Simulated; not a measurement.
**Where F_i (4-fold void) puts its levels in the gap of ZnF2 (P4_2/mnm)**

Charge states of F_i (4-fold void) in ZnF2 (P4_2/mnm), set against the band edges. Model: a cell of 72 host atoms with 1 F put in.

Method: place-levels on PBEsol runs: charge-transition levels and formation energies with image-charge correction and potential alignment at the atomic sites.

### Step 1. The structure

The cell holds 73 atoms: 24 Zn and 49 F. Cell: a = 9.434 Å, b = 9.434 Å, c = 9.386 Å, α = 90.0°, β = 90.0°, γ = 90.0°. It derives from ZnF2 (space group P4_2/mnm). Nearest the centre at fractional (0.250, 0.000, 0.250): F73 at 0.00 Å, F27 at 1.88 Å, F11 at 1.88 Å, F4 at 1.88 Å, F24 at 1.88 Å, Zn8 at 2.48 Å, Zn1 at 2.48 Å, Zn19 at 2.48 Å.

Screening for the image-charge correction: ε∞ = (2.57, 2.57, 2.68), ε0 = (8.79, 8.79, 6.75), from a response run on this crystal (DFPT, PBEsol) at that run's own cell.

The cell's shortest repeat is 9.4 Å.

### Step 2. Charge states

A transition level is the Fermi level at which two charge states cost the same, so each charge needs its own total energy, at its own relaxed structure.

Random displacements of about 0.05 Å break the site symmetry at the start, so that the relaxation can reach a distorted minimum if there is one. Forces are taken at one point at (¼, ¼, ¼). The cell holds 1 electron more than the neutral one, with a uniform background that keeps it neutral on the whole.

The sampling was tested on the host first: at the k-points planned (1x1x1 shifted 0.25 0.25 0.25) its energy lies 0.000 eV an atom from the dense-mesh value, under the bound of 0.02 eV set for this test; that bounds the host's error, not the defect's.

One state's input; the others differ in charge, spin, start and seed, and in occupations where the table says so.

File qm1.relax/input.yaml:

```yaml
crystal:
  lattice:
    - [9.43438626, 0.0, 0.0]
    - [0.0, 9.43438626, 0.0]
    - [0.0, 0.0, 9.38579051]
  atoms:
    - { symbol: Zn, position: [0.25, 0.25, 0.16666667] }
    - { symbol: Zn, position: [0.0, 0.0, 0.0] }
[... 1 atom line left out ...]
    - { symbol: F, position: [0.40191806, 0.09808194, 0.16666667] }
    - { symbol: F, position: [0.15191806, 0.15191806, 0.0] }
[... 1 atom line left out ...]
    - { symbol: Zn, position: [0.25, 0.25, 0.5] }
    - { symbol: Zn, position: [0.0, 0.0, 0.33333333] }
    - { symbol: F, position: [0.34808194, 0.34808194, 0.33333333] }
    - { symbol: F, position: [0.40191806, 0.09808194, 0.5] }
    - { symbol: F, position: [0.15191806, 0.15191806, 0.33333333] }
[... 7 atom lines left out ...]
    - { symbol: Zn, position: [0.25, 0.75, 0.16666667] }
[... 1 atom line left out ...]
    - { symbol: F, position: [0.34808194, 0.84808194, 0.0] }
[... 2 atom lines left out ...]
    - { symbol: F, position: [0.09808194, 0.90191806, 0.16666667] }
    - { symbol: Zn, position: [0.25, 0.75, 0.5] }
[... 1 atom line left out ...]
    - { symbol: F, position: [0.34808194, 0.84808194, 0.33333333] }
[... 1 atom line left out ...]
    - { symbol: F, position: [0.15191806, 0.65191806, 0.33333333] }
    - { symbol: F, position: [0.09808194, 0.90191806, 0.5] }
[... 7 atom lines left out ...]
    - { symbol: Zn, position: [0.5, 0.0, 0.0] }
[... 5 atom lines left out ...]
    - { symbol: Zn, position: [0.5, 0.0, 0.33333333] }
[... 15 atom lines left out ...]
    - { symbol: F, position: [0.59808194, 0.90191806, 0.16666667] }
[... 12 atom lines left out ...]
    - { symbol: F, position: [0.25, 0.0, 0.25] }
  host:
    repeats: [2, 2, 3]
    atoms:
      - { symbol: Zn, position: [0.5, 0.5, 0.5] }
      - { symbol: Zn, position: [0.0, 0.0, 0.0] }
      - { symbol: F, position: [0.69616388, 0.69616388, 0.0] }
      - { symbol: F, position: [0.80383612, 0.19616388, 0.5] }
      - { symbol: F, position: [0.30383612, 0.30383612, 0.0] }
      - { symbol: F, position: [0.19616388, 0.80383612, 0.5] }
total_charge: -1
basis:
  ecutwfc: 420
  xc_grid: 2
hamiltonian:
  xc: pbesol
kpoints:
  mp_grid: { grid: [1, 1, 1], shift: [0.25, 0.25, 0.25] }
scf:
  occupations: { method: fixed }
  max_iter: 60
output:
  forces: true
  charged_corrections:
    epsilon: [2.57, 2.57, 2.68]
    static_epsilon: [8.79, 8.79, 6.75]
    defect_position: [0.25, 0.0, 0.25]
relax:
  f_tol: 0.02
  max_steps: 80
  random_displacement: { amplitude: 0.05, seed: 7029 }
checkpoint:
  write: "../qm1.relax.run"
  compress: false
  write_wavefunctions: true
  write_every: 100000
```

Launch:

```
> dft run input.yaml --threads 4 --pin off --max-ram 7536MiB --backend cpu --events-out ev --progress --plain --runs-dir out
```

Defect states can disperse in a cell of this size, so the energy is taken again at a 2×2×2 shifted mesh, on the relaxed structure.

The run of this state that the levels use, under PBEsol:

File qm1.point/input.yaml:

```yaml
crystal:
  checkpoint: "../qm1.relax.run"
  host: checkpoint
total_charge: -1
basis:
  ecutwfc: 420
  xc_grid: 2
hamiltonian:
  xc: pbesol
kpoints:
  mp_grid: { grid: [2, 2, 2], shift: [0.5, 0.5, 0.5] }
scf:
  occupations: { method: fermi_dirac, width: 0.01 }
  max_iter: 60
output:
  forces: true
  eigenvalues: true
  charged_corrections:
    epsilon: [2.57, 2.57, 2.68]
    static_epsilon: [8.79, 8.79, 6.75]
    defect_position: [0.25, 0.0, 0.25]
  eigenstates: { localisation: true }
  populations: true
  band_densities: [{ bands: [v1, v1] }, { bands: [c1, c1] }]
  write_density: true
  write_potential: true
  volumetric_format: npy
  elf: true
checkpoint:
  read: "../qm1.relax.run"
  write: "../qm1.point.run"
  compress: false
  write_wavefunctions: false
  write_every: 100000
```

Relaxations under PBEsol at one point at (¼, ¼, ¼); times on 4 threads of Arm Neoverse V1, shared host:

```tsv
charge	moment (μB)	occupations	outcome	steps	largest displacement against the far atoms (Å)	time
−1	0	fixed	converged	8	0.77	2.7 min
0	1	fixed	converged	11	0.88	8.6 min
+1	0	fixed	not converged	3	-	4 min
+1	0	fermi-dirac	converged	15	1.14	9.6 min
+1	2	fixed	not converged	8	-	12 min
+1	2	fermi-dirac	converged	11	0.88	12 min
```

Single points under PBEsol at a 2×2×2 shifted mesh; times on 4 threads of Arm Neoverse V1, shared host:

```tsv
charge	moment (μB)	occupations	outcome	time
−1	0	fermi-dirac	converged	2.6 min
0	1	fermi-dirac	converged	5 min
+1	0	fermi-dirac	converged	4.9 min
+1	2	fermi-dirac	converged	6.4 min
```

Distances (Å) from F73 to the nearest atoms after relaxation with PBEsol:

```tsv
charge	moment (μB)	1.	2.	3.	4.	5.	6.
−1	0	Zn 2.04	Zn 2.18	Zn 2.23	F 2.35	F 2.38	F 2.45
0	1	F 1.96	Zn 2.07	F 2.22	F 2.51	F 2.51	F 2.55
+1	0	Zn 1.96	F 2.14	Zn 2.16	F 2.35	F 2.52	Zn 2.61
+1	2	F 1.95	Zn 2.06	F 2.23	F 2.51	F 2.52	F 2.56
```

### Step 3. Placing the levels, PBEsol

A charged cell interacts with its images and the background, and its potential has another zero than the host's. place-levels removes the first by a point-charge model, screened by the static dielectric constant since the ions have relaxed around the charge, and the second by comparing potentials at atoms far from the defect.

The host is a run of the defect-free crystal in the same cutoffs, grids and k-points, so that basis and sampling errors cancel in part in the differences. Its band edges come from a run of the primitive cell that searches the zone for them. The host is run in a cell of 18 atoms on a matching mesh. Chemical potentials are energies per atom of F (F2 molecule), run with the same functional and cutoff.

File levels.point.yaml:

```yaml
host:
  run: host.point.run
  levels_from: { run: edges.point.run }
states: [qm1.point.run, q0_M1.point.run, qp1.point.run, qp1_M2.point.run]
geometry_from:
  qm1.point.run: qm1.relax.run
  q0_M1.point.run: q0_M1.relax.run
  qp1.point.run: qp1.relax_smeared.run
  qp1_M2.point.run: qp1_M2.relax_smeared.run
  host.point.run: host.relax.run
chemical_potentials:
  F:
    energy: -797.642924
    dataset: <sha256 of the dataset>
epsilon: [2.57, 2.57, 2.68]
static_epsilon: [8.79, 8.79, 6.75]
vertical:
  - { from: qm1.point.run, to: qm1.point_neutral.run }
  - { from: qp1.point.run, to: qp1.point_neutral.run }
  - { from: qp1_M2.point.run, to: qp1_M2.point_neutral.run }
```

Launch:

```
> dft place-levels levels.point.yaml -- --threads 4 --pin off --max-ram 7536MiB
```

Numbers of over 12 decimals in the logs are rounded to 6 here.

The program printed:

```text
[... repeated set-up lines and file paths are left out, and long positions are rounded to six places ...]
(+1/0) 0.000 eV above the valence edge (-0.158 eV without the band-filling correction), 3.453 eV under the conduction edge
(0/-1) 0.274 eV above the valence edge, 3.179 eV under the conduction edge
formation energy of charge +1: +1.358 eV with the Fermi level at the valence edge
formation energy of charge 0: +1.358 eV with the Fermi level at the valence edge
formation energy of charge -1: +1.633 eV with the Fermi level at the valence edge
vertical -1 to 0: no energy, since no alignment is typed
  the change from vertical[0].from (qm1.point.run) to vertical[0].to (qm1.point_neutral.run): by its potential at epsilon [2.57, 2.57, 2.68] it stands at 0.306 0.882 0.572, with an rms radius of about 6.8 Å (3.8 3.6 4.3 Å across the planes of the cell's [...]
vertical +1 to 0: no energy, since no alignment is typed
  the change from vertical[1].from (qp1.point.run) to vertical[1].to (qp1.point_neutral.run): by its spins about the atoms it stands at 0.355 0.869 0.326, with an rms radius of about 3.4 Å (2.1 1.7 2.0 Å across the planes of the cell's vectors); [...]
vertical +1 to 0: no energy, since no alignment is typed
  the change from vertical[2].from (qp1_M2.point.run) to vertical[2].to (qp1_M2.point_neutral.run): by its potential at epsilon [2.57, 2.57, 2.68] it stands at 0.571 0.579 0.668, with an rms radius of about 6.7 Å (3.9 4.4 3.2 Å across the planes of the cell's [...]
  edges by pbesol of host.levels_from (edges.point.run), its mesh sampled to repeats of 28.16 Å (the valence edge +0.059 eV and the conduction edge -0.673 eV from those of the host's own run), gap 3.453 eV; the host is sampled to repeats of 26.62 Å
  the defect's cells are sampled to repeats of 26.62 Å, like sampling
  charge +1: -117993.6552 eV with its correction of +0.185 eV, at epsilon [8.79, 8.79, 6.75], aligned at sites: -0.0832 eV, mean over 36 atomic sites at or beyond 4.69 Å from the defect at [0.2500, 0.0000, 0.2500], with +0.000000 for the charge's moments and [...]
  states[3] (qp1_M2.point.run): levels filled in part (TS 0.016 eV): its energy is of no whole electron's
  charge 0: +0.000 eV for its dipole among its images, +0.000 omitted
  charge -1: -117986.4483 eV with its correction of +0.107 eV, at epsilon [8.79, 8.79, 6.75], aligned at sites: +0.1611 eV, mean over 36 atomic sites at or beyond 4.69 Å from the defect at [0.2500, 0.0000, 0.2500], with +0.000000 for the charge's moments and [...]
  charge +1: states[2] (qp1.point.run) stands 0.108 eV higher, with a moment of 0.00 μB against 2.00
  states[2] (qp1.point.run): levels filled in part (TS 0.029 eV): its energy is of no whole electron's
  of states[3] (qp1_M2.point.run): it parts from the run at its places by a charge that spreads by about 4.4 Å along one vector (1.6 Å or more is wide), by its potential at epsilon [2.57, 2.57, 2.68], taken for that of held ions (one typed too small widens [...]
  of states[1] (q0_M1.point.run): its displacements don't fall off away from the defect: farther atoms stand 0.036 Å off the host's places. [...]
  of states[0] (qm1.point.run): it parts from the run at its places by a charge that spreads by about 4.3 Å along one vector (1.6 Å or more is wide), by its potential at epsilon [2.57, 2.57, 2.68], taken for that of held ions (one typed too small widens it), [...]
  of states[2] (qp1.point.run): it parts from the run at its places by a charge that spreads by about 2.1 Å along one vector (1.6 Å or more is wide), by the spins about the atoms, where the cell does not tell a trapped carrier from a band state. [...]
  of vertical[0].from (qm1.point.run): its displacements don't fall off away from the defect: farther atoms stand 0.072 Å off the host's places. [...]
  vertical[0].to (qm1.point_neutral.run): levels filled in part (TS 0.014 eV): its energy is of no whole electron's
  of vertical[0].to (qm1.point_neutral.run): its displacements don't fall off away from the defect: farther atoms stand 0.072 Å off the host's places. [...]
  vertical[1].from (qp1.point.run): levels filled in part (TS 0.029 eV): its energy is of no whole electron's
  of vertical[1].from (qp1.point.run): its displacements don't fall off away from the defect: farther atoms stand 0.038 Å off the host's places. [...]
  vertical[1].to (qp1.point_neutral.run): levels filled in part (TS 0.007 eV): its energy is of no whole electron's
  of vertical[1].to (qp1.point_neutral.run): its displacements don't fall off away from the defect: farther atoms stand 0.038 Å off the host's places. [...]
  vertical[2].from (qp1_M2.point.run): levels filled in part (TS 0.016 eV): its energy is of no whole electron's
  of vertical[2].from (qp1_M2.point.run): its displacements don't fall off away from the defect: farther atoms stand 0.027 Å off the host's places. [...]
  of vertical[2].to (qp1_M2.point_neutral.run): its displacements don't fall off away from the defect: farther atoms stand 0.027 Å off the host's places. [...]
```

Wall time 0.54 s (4 threads of Arm Neoverse V1, shared host).

Levels between the charges placed, in eV above the valence top:

```tsv
	gap (eV)	(+1/0)	(0/−1)
PBEsol	3.45	0.00	0.27
```

Corrections by state:

```tsv
charge	moment (μB)	image terms and alignment (eV)	band filling (eV)	ε used	over the lowest of its charge, as the program ranks them, band filling apart (eV)
+1	2.0	0.185	-0.158	principal values (6.75, 8.79, 8.79)	0.000
0	1.0	0.000	-	-	0.000
−1	0.0	0.107	-	principal values (6.75, 8.79, 8.79)	0.000
+1	0.0	0.120	-	principal values (6.75, 8.79, 8.79)	0.108
```

The charged structures listed were also run neutral, and place-levels reads from each pair, by the potential or the spins, how wide the charge is by which they differ; that can be the carrier of either run.

```tsv
charge	rms radius (Å)	spread where it is widest against the cell (Å)	wide from (Å)	reading
+1	6.7	4.43	1.63	wide
−1	6.8	4.28	1.63	wide
```

The neutral runs of these pairs need not share the spin of the lowest neutral state, and very wide values only mean spread over the cell.

From the program's caveats on the states, each cut to its opening words:

- charge +1 (2 μB): it parts from the run at its places by a charge that spreads by about 4.4 Å along one vector (1.6 Å or more is wide), by its potential at epsilon [2.57, 2.57, [...]
- charge +1 (2 μB): a band-filling correction moves a carrier to the host's band edge, which changes its energy by -0.158 eV
- charge +1 (2 μB): its alignment with the host at atomic sites is doubtful: the mean over the far sites moves by +0.0606 eV from their farther parts to their nearer, more than [...]
- charge +1 (2 μB): its displacements don't fall off away from the defect: farther atoms stand 0.027 Å off the host's places
- charge 0 (1 μB): its displacements don't fall off away from the defect: farther atoms stand 0.036 Å off the host's places
- charge −1: it parts from the run at its places by a charge that spreads by about 4.3 Å along one vector (1.6 Å or more is wide), by its potential at epsilon [2.57, 2.57, [...]
- charge −1: its displacements don't fall off away from the defect: farther atoms stand 0.072 Å off the host's places
- charge +1: it parts from the run at its places by a charge that spreads by about 2.1 Å along one vector (1.6 Å or more is wide), by the spins about the atoms, where the [...]
- charge +1: its alignment with the host at atomic sites is doubtful: a part of the defect, F at [0.4341, 0.7972, 0.3982], stands 2.94 Å off the defect's place or the [...]
- charge +1: its alignment with the host at atomic sites is doubtful: the mean over the far sites moves by +0.0859 eV from their farther parts to their nearer, more than [...]
- charge +1: its displacements don't fall off away from the defect: farther atoms stand 0.038 Å off the host's places

Chemical potentials of the elements' reference phases, run alike. Formation energies (elemental references), with the Fermi level at the valence top and at the conduction bottom (gap 3.45 eV):

```tsv
charge	at valence top (eV)	at conduction bottom (eV)	correction included (eV)
+1	1.36	4.81	0.03
0	1.36	1.36	0.00
−1	1.63	-1.82	0.11
```

Fermi level (eV), lowest formation energy (eV) and a bar from the least value:
```
     0.00       1.36 ##############################
     0.31       1.32 ##############################
     0.63       1.01 ###########################
     0.94       0.69 ########################
     1.25       0.38 #####################
     1.57       0.06 ##################
     1.88      -0.25 ###############
     2.20      -0.57 ############
     2.51      -0.88 #########
     2.83      -1.19 ######
     3.14      -1.51 ###
     3.45      -1.82
```

### Step 4. Outcome

| Item | Value |
| --- | --- |
| gap of the host | 3.45 eV (PBEsol) |
| level (plus 1/0) | 0.00 eV above the valence top (-0.16 eV above the valence top without the band-filling term) |
| level (0/minus 1) | 0.27 eV above the valence top |
| lowest of the charges placed, just above the valence top (0.02 eV) | 0 |
| lowest of the charges placed, just below the conduction bottom (0.02 eV) | −1 |
| lowest formation energy at mid-gap of the charges run, elemental references | -0.09 eV |

In words: Of the charges placed (−1, 0 and +1), the lowest changes at 0.27 eV (0/−1) above the valence top, in a gap of 3.45 eV. Charges below −1 were not placed, so these runs say nothing of levels that involve them. States placed: +1 at 2 μB and 0 μB; 0 at 1 μB; −1 at 0 μB. Other spin states or structures, where not listed, weren't placed. The program finds carriers beyond a band edge of the host and adds a band-filling term at charge +1 (-0.16 eV); steps to such a charge show no bound level, and a defect level inside a band would be read the same way. At charge 0 and +1 the atom put in ends up to 0.9 Å from its starting place, so the name tells the start alone and the levels can join different sites. The program doubts the alignment of potentials for at least one state, a sign that the cell is small. Limits: PBEsol makes the gap too small and tends to spread out bound carriers; where a gas molecule sets a chemical potential or the host's formation energy, its binding is uncorrected.

[Logs are printed without paths, hosts, clocks, repeated set-up lines and the standing remarks that a program may print on its own settings, such as how far it seeks lower states.]

[Hosts, paths, dates, database ids (printed as entryN), source tags and the programs' standing remarks are cut or masked in the printed files.]

[Where a table of states has a column of steps, it counts the stored structures, which are thinned; the runs took as many ionic steps or more.]

[A defect's name tells the site on which it was built; relaxed atoms can leave that site.]

[For some hosts the program warned that the k-mesh of the response run may be too coarse for force constants and the static dielectric constant; such warnings are not shown here.]
